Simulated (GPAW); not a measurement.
# Cost against accuracy in the optics of InP

Settings are changed, step by step, from a base run on InP.

Method: DFT, LDA, plane-wave PAW (GPAW data sets), scalar-relativistic, RPA, optical limit, in GPAW 26.7.0.

Most raw output is cut from this account.

## Step 1: The starting structure

It takes space group Fm-3m (No. 225, cubic). Conventional cell: a = 5.710 Å, b = 5.710 Å, c = 5.710 Å, α = 90.00°, β = 90.00°, γ = 90.00°. Nearest to In lie 6 P at 2.85 Å. P has 6 In at 2.85 Å nearest. Farther neighbours are not listed.

## Step 2: Ground state

First the ground state: is it a metal or has it a gap?

This step: DFT, LDA, plane-wave PAW (GPAW data sets), scalar-relativistic, ground state (GPAW 26.7.0).

The input, gs.py:

```python
from ase import Atoms
from ase.dft.bandgap import bandgap
from gpaw import GPAW, PW, FermiDirac

atoms = Atoms(['In', 'P'],
              cell=[[0.000000000000, 2.855000000000, 2.855000000000],
                    [2.855000000000, 0.000000000000, 2.855000000000],
                    [2.855000000000, 2.855000000000, 0.000000000000]],
              scaled_positions=[[0.000000000000, 0.000000000000, 0.000000000000],
                                [0.500000000000, 0.500000000000, 0.500000000000]],
              pbc=[True, True, True])
atoms.calc = GPAW(mode=PW(400), xc='LDA', kpts={'size': (7, 7, 7), 'gamma': True},
                  occupations=FermiDirac(0.05), maxiter=150, txt='gs.txt')
print('energy (eV)', atoms.get_potential_energy())
print('Fermi level (eV)', atoms.calc.get_fermi_level())
print('valence electrons', atoms.calc.get_number_of_electrons())
print('gap (eV)', bandgap(atoms.calc, output=None)[0])
print('direct gap (eV)', bandgap(atoms.calc, direct=True, output=None)[0])
atoms.calc.write('gs.gpw')
```

Started as:

```sh
> OMP_NUM_THREADS=1 python gs.py
```

Run time: 3.8 s. Hardware: 1 thread of Intel Xeon Platinum 8488C (Sapphire Rapids), shared host; peak memory 0.13 GiB.

Numbers from this step:

* energy: -9.160 eV
* Fermi energy: 5.474 eV
* electrons: 18

There are states at the Fermi level within the smearing, so the occupations stay smeared and the carriers get a Drude term.

## Step 3: Bands for the response

At the fixed density, many empty bands are solved on the mesh of the response, since the spectrum sums over them.

This step: DFT, LDA, plane-wave PAW (GPAW data sets), scalar-relativistic, bands at fixed density (GPAW 26.7.0).

The input, nscf.py:

```python
from ase.dft.bandgap import bandgap
from gpaw import GPAW, FermiDirac

calc = GPAW('gs.gpw').fixed_density(kpts={'size': (16, 16, 16), 'gamma': True}, nbands=39, convergence={'bands': 33},
                                    occupations=FermiDirac(0.05), txt='nscf.txt')
print('gap (eV)', bandgap(calc, output=None)[0])
print('direct gap (eV)', bandgap(calc, direct=True, output=None)[0])
print('top band over the Fermi level (eV)', min(calc.get_eigenvalues(kpt=k)[32] for k in range(len(calc.get_ibz_k_points()))) - calc.get_fermi_level())
calc.write('full.gpw', mode='all')
```

Started as:

```sh
> OMP_NUM_THREADS=1 python nscf.py
```

Wall time 78 s (1 thread); peak memory 0.24 GiB.

## Step 4: Dielectric function, RPA

Local fields let the induced charge screen the field inside the cell, which as a rule lowers ε, most along directions where the density is uneven.

This step: DFT, LDA, plane-wave PAW (GPAW data sets), scalar-relativistic, RPA, optical limit (GPAW 26.7.0).

The input, df.py:

```python
from gpaw.response.df import DielectricFunction

df = DielectricFunction('full.gpw', frequencies={'type': 'nonlinear', 'domega0': 0.03, 'omega2': 8},
                        ecut=50,
                        eta=0.1,
                        nbands=33,
                        rate=0.1,
                        txt='df.txt')
for direction in ['x']:
    df.get_dielectric_function(xc='RPA', direction=direction, filename=f'df_{direction}.csv')
```

Started as:

```sh
> OMP_NUM_THREADS=1 python df.py
```

Wall time 13 s (1 thread); peak memory 0.24 GiB.

This step gave:

| Item | Value |
| --- | --- |
| main peak of the optical conductivity above 1 eV, first axis | 2.560 eV |
| centre of weight of the strongest loss peak in the window | 14.56 eV |

Table of Im ε, E ∥ x by photon energy; read off at these points:

photon energy (eV), Im ε, E ∥ x and a bar:
```
      1.0         11 #########
      2.0         30 #########################
      2.5         36 ##############################
      3.0         13 ##########
      4.0          6 #####
      5.0          5 ####
      6.0          3 ##
      7.0          3 ##
      8.0          2 #
      9.0          1 #
     10.0          1 #
     11.0          1 
     12.0          1 
     13.0          0 
     14.0          0 
     15.0          0 
     16.0          0 
     17.0          0 
     18.0          0 
     19.0          0
```

The Im ε, E ∥ x has a distinct peak at 2.55 eV. 

## Step 5: Local-field cutoff, 130 eV

Local fields come from the short-wavelength part of the response; the cutoff sets how many plane waves describe it.

Edit df.py of step 4 so:

```diff
@@ -3,3 +3,3 @@
 df = DielectricFunction('full.gpw', frequencies={'type': 'nonlinear', 'domega0': 0.03, 'omega2': 8},
-                        ecut=50,
+                        ecut=130,
                         eta=0.1,
```

Started as:

```sh
> OMP_NUM_THREADS=1 python df.py
```

Wall time 21 s (1 thread); peak memory 0.83 GiB.

Read-outs, printed or worked out from the files:

| Property | Result |
| --- | --- |
| main peak of the optical conductivity above 1 eV, first axis | 2.562 eV |
| centre of weight of the strongest loss peak in the window | 14.59 eV |

The runs together. The Im ε by photon energy; read off at these points:

```
photon energy (eV)  base run  local-field cutoff, 130 eV
               1.0      11.1                        11.1
               2.0      30.1                        29.8
               2.5      35.6                        35.3
               3.0      12.6                        12.5
               4.0      5.84                        5.88
               5.0      4.85                        4.92
               6.0      3.09                        3.09
               7.0      2.86                        2.86
               8.0      1.98                        1.99
               9.0      1.31                        1.31
              10.0      1.04                        1.04
              11.0     0.786                       0.790
              12.0     0.606                       0.614
              13.0     0.441                       0.446
              14.0     0.357                       0.357
              15.0     0.288                       0.287
              16.0     0.257                       0.255
              17.0     0.327                       0.316
              18.0     0.402                       0.386
              19.0     0.336                       0.332
```

The conductivity's main peak above 1 eV stays at 2.56 eV and the centre of weight of the strongest loss peak stays at 14.6 eV, at about the same cost with the bands' step included (this step alone took 21 s, against 13 s).

The Im ε (base run) has a distinct peak at 2.55 eV. 

## Step 6: Another setting tried

In this try the input is made faulty on purpose, to show what that does.

Edit df.py of step 5 so:

```diff
@@ -3,3 +3,3 @@
 df = DielectricFunction('full.gpw', frequencies={'type': 'nonlinear', 'domega0': 0.03, 'omega2': 8},
-                        ecut=130,
+                        ecut=1,
                         eta=0.1,
```

Started as:

```sh
> OMP_NUM_THREADS=1 python df.py
```

Wall time 14 s (1 thread); peak memory 0.23 GiB.

The run finished. A setting was moved off its sound value on purpose, so it serves as a test and not as the result.

The fault put into the input: a local-field cutoff so low that hardly any G vector is left.

The base run's input doesn't have this fault.

The conductivity's main peak above 1 eV goes from 2.56 to 2.54 eV and the centre of weight of the strongest loss peak goes from 14.6 to 14.8 eV, at about the same cost with the bands' step included (this step alone took 14 s, against 13 s).

The runs together. Table of Im ε by photon energy; read off at these points:

```
photon energy (eV)  sound run  this run
               0.5       59.6      59.7
               1.0       11.1      11.2
               1.5       18.7      20.2
               2.0       30.1      33.6
               2.5       35.6      38.1
               3.0       12.6      12.7
               3.5       10.3      10.5
               4.0       5.84      5.98
               4.5       5.16      5.36
               5.0       4.85      4.99
               5.5       3.19      3.58
               6.0       3.09      3.99
               6.5       4.90      5.67
               7.0       2.86      3.03
               7.5       2.36      2.57
               8.0       1.98      2.11
               8.5       1.67      1.89
               9.0       1.31      1.49
               9.5       1.09      1.23
              10.0       1.04      1.13
              10.5      0.853     0.893
              11.0      0.786     0.735
              11.5      0.744     0.600
              12.0      0.606     0.465
              12.5      0.519     0.429
              13.0      0.441     0.316
              13.5      0.304     0.243
              14.0      0.357     0.285
              14.5      0.295     0.265
              15.0      0.288     0.269
              15.5      0.324     0.273
              16.0      0.257     0.244
              16.5      0.303     0.267
              17.0      0.327     0.233
              17.5      0.410     0.398
              18.0      0.402     0.386
              18.5      0.381     0.306
              19.0      0.336     0.283
              19.5      0.374     0.340
```

## Step 7: Broadening, 0.5 eV

Only the lines' width or shape changes, not the transitions.

Edit df.py of step 6 so:

```diff
@@ -3,4 +3,4 @@
 df = DielectricFunction('full.gpw', frequencies={'type': 'nonlinear', 'domega0': 0.03, 'omega2': 8},
-                        ecut=1,
-                        eta=0.1,
+                        ecut=50,
+                        eta=0.5,
                         nbands=33,
```

Started as:

```sh
> OMP_NUM_THREADS=1 python df.py
```

Wall time 14 s (1 thread); peak memory 0.24 GiB.

Numbers from this step:

| Quantity | Value |
| --- | --- |
| main peak of the optical conductivity above 1 eV, first axis | 2.524 eV |
| centre of weight of the strongest loss peak in the window | 14.66 eV |

The runs together. The Im ε by photon energy; read off at these points:

```
photon energy (eV)  base run  broadening, 0.5 eV
              0.50      59.6                60.3
              1.00      11.1                14.3
              1.50      18.7                15.5
              2.00      30.1                20.5
              2.28      32.3                21.5
              2.50      35.6                20.7
              3.00      12.6                14.8
              3.50      10.3                10.5
              4.00      5.84                7.40
              4.50      5.16                5.86
              5.00      4.85                4.90
              5.50      3.19                3.93
              6.00      3.09                3.70
              6.50      4.90                3.77
              7.00      2.86                3.10
              7.50      2.36                2.52
              8.00      1.98                2.10
              8.50      1.67                1.75
              9.00      1.31                1.49
              9.50      1.09                1.28
             10.00      1.04                1.12
             10.50     0.853               0.975
             11.00     0.786               0.868
             11.50     0.744               0.772
             12.00     0.606               0.666
             12.50     0.519               0.578
             13.00     0.441               0.494
             13.50     0.304               0.426
             14.00     0.357               0.397
             14.50     0.295               0.368
             15.00     0.288               0.354
             15.50     0.324               0.346
             16.00     0.257               0.331
             16.50     0.303               0.337
             17.00     0.327               0.357
             17.50     0.410               0.385
             18.00     0.402               0.392
             18.50     0.381               0.378
             19.00     0.336               0.354
             19.50     0.374               0.343
```

The conductivity's main peak above 1 eV goes from 2.56 to 2.52 eV and the centre of weight of the strongest loss peak goes from 14.6 to 14.7 eV, at about the same cost with the bands' step included (this step alone took 14 s, against 13 s).

The Im ε (base run) has a distinct peak at 2.55 eV. 

## Step 8: Coarser mesh, 8×8×8

A change of the response mesh tests the sum over the zone.

This step: DFT, LDA, plane-wave PAW (GPAW data sets), scalar-relativistic, bands at fixed density (GPAW 26.7.0).

Edit nscf.py of step 3 so:

```diff
@@ -3,3 +3,3 @@
 
-calc = GPAW('gs.gpw').fixed_density(kpts={'size': (16, 16, 16), 'gamma': True}, nbands=39, convergence={'bands': 33},
+calc = GPAW('gs.gpw').fixed_density(kpts={'size': (8, 8, 8), 'gamma': True}, nbands=39, convergence={'bands': 33},
                                     occupations=FermiDirac(0.05), txt='nscf.txt')
```

Started as:

```sh
> OMP_NUM_THREADS=1 python nscf.py
```

The job ended after 16 s (1 thread; peak memory 0.16 GiB).

## Step 9: Dielectric function on the coarser mesh, 8×8×8

This step: DFT, LDA, plane-wave PAW (GPAW data sets), scalar-relativistic, RPA, optical limit (GPAW 26.7.0).

Edit df.py of step 7 so:

```diff
@@ -4,3 +4,3 @@
                         ecut=50,
-                        eta=0.5,
+                        eta=0.1,
                         nbands=33,
```

Started as:

```sh
> OMP_NUM_THREADS=1 python df.py
```

The job ended after 4.7 s (1 thread; peak memory 0.23 GiB).

Numbers from this step:

* centre of weight of the strongest loss peak in the window: 14.76 eV

The sum runs over mesh points 0.24 Å⁻¹ apart with no interpolation, so peaks are partly noise of the mesh, and the Drude plasma energy, a sum over the Fermi surface, isn't converged.

The Im ε has structure finer than the step of the table below, so its rows give means over 0.5 eV, whole bins alone (the curve runs from 0.305 to 19.9 eV). Peaks (eV: height): base run 2.55: 36.7; dielectric function on the coarser mesh, 8×8×8 1.63: 49.0, 2.28: 45.6.

The runs together. The Im ε by photon energy; means over each step:

```
photon energy (eV)  base run  dielectric function on the coarser mesh, 8×8×8
               1.0      13.3                                            15.4
               1.5      18.4                                            34.7
               2.0      28.8                                            35.5
               2.5      31.7                                            29.1
               3.0      14.6                                            10.4
               3.5      10.7                                            7.15
               4.0      6.03                                            5.22
               4.5      5.34                                            6.75
               5.0      4.91                                            5.95
               5.5      3.10                                            2.74
               6.0      3.28                                            3.33
               6.5      4.66                                            4.40
               7.0      2.93                                            2.47
               7.5      2.38                                            2.57
               8.0      1.97                                            1.96
               8.5      1.58                                            1.88
               9.0      1.34                                            1.17
               9.5      1.14                                            1.03
              10.0      1.04                                            1.19
              10.5     0.844                                           0.791
              11.0     0.783                                           0.683
              11.5     0.717                                           0.817
              12.0     0.586                                           0.543
              12.5     0.510                                           0.456
              13.0     0.413                                           0.518
              13.5     0.320                                           0.309
              14.0     0.340                                           0.308
              14.5     0.298                                           0.247
              15.0     0.296                                           0.306
              15.5     0.318                                           0.350
              16.0     0.267                                           0.318
              16.5     0.296                                           0.235
              17.0     0.329                                           0.303
              17.5     0.399                                           0.444
              18.0     0.407                                           0.404
              18.5     0.383                                           0.357
              19.0     0.337                                           0.343
              19.5     0.358                                           0.349
```

The centre of weight of the strongest loss peak goes from 14.6 to 14.8 eV, in 23 % of the base run's time with the bands' step included (this step alone took 4.7 s, against 13 s).

## Step 10: Runs side by side

Missteps, static runs and runs along another axis are left out of this table.

Times include the step that made the bands; memory is that of the last step alone.

Times are for 1 thread of Intel Xeon Platinum 8488C (Sapphire Rapids), shared host. The series side by side:

```
no.                                                               run  centre of weight of the strongest loss peak in the window (eV)  time  memory (GiB)
  1                                          dielectric function, RPA                                                           14.56  91 s          0.24
  2                                        local-field cutoff, 130 eV                                                           14.59  98 s          0.83
  3                                                broadening, 0.5 eV                                                           14.66  91 s          0.24
  4  dielectric function on the coarser mesh, 8×8×8 (k not converged)                                                           14.76  21 s          0.23
```

## Step 11: What came out

```json
{"main peak of the optical conductivity above 1 eV, first axis": "2.56 eV", "centre of weight of the strongest loss peak in the window, first axis": "14.6 eV"}
```

The centre of weight of the loss peak, missteps apart, moves most in “dielectric function on the coarser mesh, 8×8×8” (+1 %). It changes by under 1 % in “broadening, 0.5 eV” and “local-field cutoff, 130 eV”. The carriers' damping of 0.1 eV is typed, not computed; it shapes the response at the lowest energies. Spin-orbit coupling is left out although heavy atoms are present. The sum runs over mesh points, so small or evenly spaced maxima can still be ripples of the mesh. GPAW's carrier term has the form −ωp²/(ω + i·rate)², which damps like twice the rate and fails at low energy, so the curves leave the lowest energies out.

[Machine, clock and banner lines and Python warnings are left out of the logs.]

[Logs are printed without paths, hosts, clocks, repeated set-up lines and the standing remarks that a program may print on its own settings, such as how far it seeks lower states.]

[Hosts, paths, dates, database ids (printed as entryN), source tags and the programs' standing remarks are cut or masked in the printed files.]
